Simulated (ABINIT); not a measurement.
# Quasiparticle gap of BP (P6_3mc) in ABINIT, part 3 of 3

How does a plane-wave GW calculation on BP (P6_3mc) run from the first input to the gap?

ABINIT 10.8.3; LDA and many-body steps on it, plane waves. Known limits of the many-body steps: not at the basis limit; coarse k mesh.

So far. Step 4 (Empty states on the mesh, 3×3×2 mesh, 176 bands): On this mesh the gap is 0.925 eV. Step 5 (Screening, 3×3×2 mesh, 168 bands, screening to 179.6 eV): Local fields lower ε∞ by 9 %. On a Γ-centred mesh this coarse the value itself is usually too large, while a short band sum pulls it down.

## Step 6: Self-energy, 3×3×2 mesh, 168 bands, screening to 179.6 eV

The self-energy is evaluated for the states that the input lists, and the levels follow from it, in one-shot runs by the linearised quasiparticle equation.

This step: G0W0 on LDA, plane waves, norm-conserving pseudopotentials.

The input, run.abi:

```
acell 3*1.0 Angstrom
rprim 
  3.188315636131 0.000000000018 0.000000000000
  -1.594157818081 2.761162336164 0.000000000000
  0.000000000000 0.000000000000 5.290073530000
ntypat 2
znucl 5 15
natom 4
typat 1 1 2 2
xred 
  0.666666666667 0.333333333333 0.500407340000
  0.333333333333 0.666666666667 0.000407340000
  0.666666666667 0.333333333333 0.874592660000
  0.333333333333 0.666666666667 0.374592660000
pp_dirpath "pseudos"
pseudos "B.upf, P.upf"
ecut 34
ngkpt 3 3 2
nshiftk 1
shiftk 0 0 0
kptopt 1
chksymbreak 0
istwfk *1
occopt 1
irdwfk 1
optdriver 4
nband 168
gwcalctyp 0
ecutsigx 34
symsigma 1
nkptgw 6
kptgw 
  0.0000000000 0.0000000000 0.0000000000
  0.3333333333 0.0000000000 0.0000000000
  0.3333333333 0.3333333333 0.0000000000
  0.0000000000 0.0000000000 0.5000000000
  0.3333333333 0.0000000000 0.5000000000
  0.3333333333 0.3333333333 0.5000000000
bdgw 
  1 14
  1 14
  1 14
  1 14
  1 14
  1 14
ecuteps 6.6
irdscr 1
ppmodel 1
indata_prefix "in"
outdata_prefix "out"
tmpdata_prefix "tmp"
```

The run is started by

```
$ OMP_NUM_THREADS=1 mpirun -n 8 abinit run.abi > log
```

Numbers of over 12 decimals in the logs are rounded to 6 here.

What it wrote:

```text
.Version 10.8.3 of ABINIT. v10.8.2 released Aug 2026.

 Symmetries : space group P6_3 m c (#186); Bravais hP (primitive hexag.)
[... echo of the input left out ...]
== DATASET  1 ==================================================================
-   mpi_nproc: 8, omp_nthreads: 1 (-1 if OMP is not activated)

--- !DatasetInfo
iteration_state: {dtset: 1, }
dimensions: {natom: 4, nkpt: 6, mband: 168, nsppol: 1, nspinor: 1, nspden: 1, mpw: 2994, }
cutoff_energies: {ecut:  34.0, pawecutdg:  -1.0, }
electrons: {nelect:   1.60000000E+01, charge:   0.00000000E+00, occopt:   1.00000000E+00, tsmear:   1.00000000E-02, }

 SIGMA: Calculation of the GW corrections

 Based on a program developped by R.W. Godby, V. Olevano, G. Onida, and L. Reining.
 Incorporated in ABINIT by V. Olevano, G.-M. Rignanese, and M. Torrent.
.Using double precision arithmetic ; gwpc =  8

[... cell and pseudopotentials left out ...]
--------------------------------------------------------------------------------

 ==== K-mesh for the wavefunctions ====
 Number of points in the irreducible wedge :     6
[... list of points left out ...]
 Together with 12 symmetry operations and time-reversal symmetry
 yields    18 points in the full Brillouin Zone.

 ==== Q-mesh for screening function ====
 Number of points in the irreducible wedge :     6
[... list of points left out ...]
 Together with 12 symmetry operations and time-reversal symmetry
 yields    18 points in the full Brillouin Zone.

 vcoul_init : cutoff-mode = AUXILIARY_FUNCTION
 q-points for optical limit:   1
     1)      0.000010    0.000020    0.000030
 setmesh: FFT mesh size selected  =    27x   27x   54
          total number of points  =        39366

 Number of electrons calculated from density =   16.0000; Expected =   16.0000
 average of density, n =  0.050911
 r_s =    1.6738
 omega_plasma =   21.7651 [eV]

 === KS Band Gaps ===
  >>>> For spin  1
   Minimum direct gap =   2.7295 [eV], located at k-point      :   0.0000  0.0000  0.0000
   Fundamental gap    =   0.9250 [eV], Top of valence bands at :   0.0000  0.0000  0.0000
                                       Bottom of conduction at :   0.3333  0.3333  0.0000
 SIGMA fundamental parameters:
 PLASMON POLE MODEL  1
 number of plane-waves for SigmaX                 2973
 number of plane-waves for SigmaC and W            251
 number of plane-waves for wavefunctions          2973
 number of bands                                   168
 number of independent spin polarizations            1
 number of spinorial components                      1
 number of k-points in IBZ                           6
 number of q-points in IBZ                           6
 number of symmetry operations                      12
 number of k-points in BZ                           18
 number of q-points in BZ                           18
 number of frequencies for dSigma/dE                 9
 frequency step for dSigma/dE [eV]                0.25
 number of omega for Sigma on real axis              0
 max omega for Sigma on real axis  [eV]           0.00
 zcut for avoiding poles [eV]                     0.10

 EPSILON^-1 parameters (SCR file):
 dimension of the eps^-1 matrix on file            251
 dimension of the eps^-1 matrix used               251
 number of plane-waves for wavefunctions          2973
 number of bands                                   168
 number of q-points in IBZ                           6
 number of frequencies                               2
 number of real frequencies                          1
 number of imag frequencies                          1

 matrix elements of self-energy operator (all in [eV])

 Perturbative Calculation

--- !SelfEnergy_ee
iteration_state: {dtset: 1, }
kpoint     : [   0.000,    0.000,    0.000, ]
spin       : 1
KS_gap     :    2.730
QP_gap     :    3.603
Delta_QP_KS:    0.874
data: !SigmaeeData |
     Band     E0 <VxcDFT>   SigX SigC(E0)      Z dSigC/dE  Sig(E)    E-E0       E
        1  -8.142 -12.115 -20.158   7.871   0.653  -0.531 -12.227  -0.112  -8.254
        2  -4.900 -12.609 -19.428   6.131   0.665  -0.503 -13.067  -0.458  -5.358
        3  -1.747 -11.746 -17.088   4.583   0.726  -0.378 -12.297  -0.551  -2.299
        4   5.495 -12.980 -15.789   2.070   0.785  -0.274 -13.560  -0.580   4.915
        5   5.495 -12.980 -15.789   2.070   0.785  -0.274 -13.560  -0.580   4.915
        6   7.166 -13.141 -14.686   1.065   0.795  -0.258 -13.522  -0.382   6.785
        7   7.603 -13.385 -15.355   1.365   0.793  -0.262 -13.864  -0.479   7.124
        8   7.603 -13.385 -15.355   1.365   0.793  -0.262 -13.864  -0.479   7.124
        9  10.332 -11.841  -6.800  -4.545   0.797  -0.255 -11.446   0.395  10.727
       10  10.332 -11.841  -6.800  -4.545   0.797  -0.255 -11.446   0.395  10.727
[...]
--- !SelfEnergy_ee
iteration_state: {dtset: 1, }
kpoint     : [   0.333,    0.000,    0.000, ]
spin       : 1
KS_gap     :    3.198
QP_gap     :    4.110
Delta_QP_KS:    0.912
data: !SigmaeeData |
     Band     E0 <VxcDFT>   SigX SigC(E0)      Z dSigC/dE  Sig(E)    E-E0       E
[...]
--- !SelfEnergy_ee
iteration_state: {dtset: 1, }
kpoint     : [   0.333,    0.333,    0.000, ]
spin       : 1
KS_gap     :    5.738
QP_gap     :    6.693
Delta_QP_KS:    0.955
data: !SigmaeeData |
     Band     E0 <VxcDFT>   SigX SigC(E0)      Z dSigC/dE  Sig(E)    E-E0       E
[...]
--- !SelfEnergy_ee
iteration_state: {dtset: 1, }
kpoint     : [   0.000,    0.000,    0.500, ]
spin       : 1
KS_gap     :    4.949
QP_gap     :    5.876
Delta_QP_KS:    0.928
data: !SigmaeeData |
     Band     E0 <VxcDFT>   SigX SigC(E0)      Z dSigC/dE  Sig(E)    E-E0       E
[...]
--- !SelfEnergy_ee
iteration_state: {dtset: 1, }
kpoint     : [   0.333,    0.000,    0.500, ]
spin       : 1
KS_gap     :    5.244
QP_gap     :    6.197
Delta_QP_KS:    0.953
data: !SigmaeeData |
     Band     E0 <VxcDFT>   SigX SigC(E0)      Z dSigC/dE  Sig(E)    E-E0       E
[...]
--- !SelfEnergy_ee
iteration_state: {dtset: 1, }
kpoint     : [   0.333,    0.333,    0.500, ]
spin       : 1
KS_gap     :    5.978
QP_gap     :    6.860
Delta_QP_KS:    0.882
data: !SigmaeeData |
     Band     E0 <VxcDFT>   SigX SigC(E0)      Z dSigC/dE  Sig(E)    E-E0       E
[...]
10  10.735 -11.697  -6.606  -4.640   0.802  -0.247 -11.335   0.361  11.096
       11  12.380 -10.961  -5.438  -4.985   0.800  -0.250 -10.531   0.430  12.810
       12  12.380 -10.961  -5.438  -4.985   0.800  -0.250 -10.531   0.430  12.810
       13  15.695 -12.293  -5.389  -6.277   0.767  -0.304 -11.812   0.482  16.176
       14  15.695 -12.293  -5.389  -6.277   0.767  -0.304 -11.812   0.482  16.176

 New Fermi energy :        2.942619E-01 Ha ,    8.007273E+00 eV
 New Exchange energy :    -4.939439E+00 Ha ,   -1.344090E+02 eV

 === QP Band Gaps ===
  >>>> For spin  1
   Minimum direct gap =   3.6033 [eV], located at k-point      :   0.0000  0.0000  0.0000
   Fundamental gap    =   1.7670 [eV], Top of valence bands at :   0.0000  0.0000  0.0000
                                       Bottom of conduction at :   0.3333  0.3333  0.0000

== END DATASET(S) ==============================================================
================================================================================

 -outvars: echo values of variables after computation  --------
           etotal      0.0000000000E+00
            nband         168
             nkpt           6
          spgroup         186
 [... the other variables as echoed above ...]

 Calculation completed.
```

It took 44 s on 8 MPI ranks of Arm Neoverse V2, shared host; peak memory 1.2 GiB; 5.9 min of CPU time.

This step gave:

```
G0W0 gap on the mesh                         : 1.767 eV
starting gap on the mesh                     : 0.9250 eV
k of the valence top                         : 0, 0, 0
k of the conduction bottom                   : 0.3333, 0.3333, 0
Z at the valence top                         : 0.793
Z at the conduction bottom                   : 0.815
least direct G0W0 gap on the computed points : 3.603 eV
```

The gap on the mesh goes from 0.92 eV to 1.77 eV, a correction of +0.84 eV.

Limits: finite bands, cutoff and mesh; coarse k mesh. v1 is the top filled band, c1 the lowest empty one. The levels before and after the correction (eV, zero at the valence-band top of each column):

|  | conduction bottom | valence top |
| --- | --- | --- |
| Kohn-Sham | 0.92 | 0.00 |
| G0W0 | 1.77 | 0.00 |

|  | level | energy (eV) |
| --- | --- | --- |
| Kohn-Sham | Γ v3 | -0.437 |
| Kohn-Sham | Γ v2-v1 | 0.000 |
| Kohn-Sham | Γ c1-c2 | 2.730 |
| Kohn-Sham | Γ c3 | 3.175 |
| Kohn-Sham | (0.333 0.333 0) v3-v2 | -5.023 |
| Kohn-Sham | (0.333 0.333 0) v1 | -4.813 |
| Kohn-Sham | (0.333 0.333 0) c1 | 0.925 |
| Kohn-Sham | (0.333 0.333 0) c2-c3 | 7.272 |
| G0W0 | Γ v3 | -0.339 |
| G0W0 | Γ v2-v1 | 0.000 |
| G0W0 | Γ c1-c2 | 3.603 |
| G0W0 | Γ c3 | 4.052 |
| G0W0 | (0.333 0.333 0) v3-v2 | -5.069 |
| G0W0 | (0.333 0.333 0) v1 | -4.926 |
| G0W0 | (0.333 0.333 0) c1 | 1.767 |
| G0W0 | (0.333 0.333 0) c2-c3 | 8.287 |

## Step 7: Where the time went

Times are wall times on 8 MPI ranks of Arm Neoverse V2, shared host, good to a factor of about two.

| step | time | share | memory (GiB) |
| --- | --- | --- | --- |
| ground state | 4.7 s | 5 % | 0.53 |
| bands along the symmetry lines | 7.6 s | 9 % | 0.53 |
| empty states on the mesh | 24 s | 28 % | 3.9 |
| screening | 7.2 s | 8 % | 0.91 |
| self-energy | 44 s | 50 % | 1.2 |

## Step 8: Results

```json
{
  "LDA gap": "0.92 eV, indirect",
  "G0W0 gap on the mesh": "1.77 eV",
  "GW settings": "3×3×2 mesh, 168 bands, screening to 179.6 eV, Godby-Needs plasmon pole",
  "known limits": "not at the basis limit; coarse k mesh"
}
```

**Reading.** G0W0 moves the gap on the mesh from 0.92 eV to 1.77 eV (+0.84 eV), with Z of 0.79 and 0.81 at the edges. Local fields lower the RPA ε∞ on this mesh from 14.29 to 12.95; a Γ-centred mesh this coarse tends to raise both, most where the direct gap is narrow, while a short band sum lowers them. The dearest step here is «self-energy». Bands and cutoff are finite, so the gap is not at the basis limit. The miss can reach some tenths of an eV and take either sign; the mesh is an error of its own. The 3×3×2 mesh is coarse for this cell, which bears on the long-range parts of exchange and screening.

[Paths, hosts, dates, memory and timing lines, banners, echoed tables and standing remarks are left out of the program output.]

[Logs are printed without paths, hosts, clocks, repeated set-up lines and the standing remarks that a program may print on its own settings, such as how far it seeks lower states.]

[Runs of the session that timed out or met a known fault of the program may be left out.]

[Hosts, paths, dates, database ids (printed as entryN), source tags and the programs' standing remarks are cut or masked in the printed files.]

[G0W0 gaps are taken among the corrected bands and points alone; a level outside them can change the order at an edge.]

[Where the unnamed code stands beside ABINIT at settings called matched, ABINIT's density can come from a denser mesh and the files from another edition; pairs whose starting gaps differed by over 0.03 eV were left out, so agreement reads better than it is.]
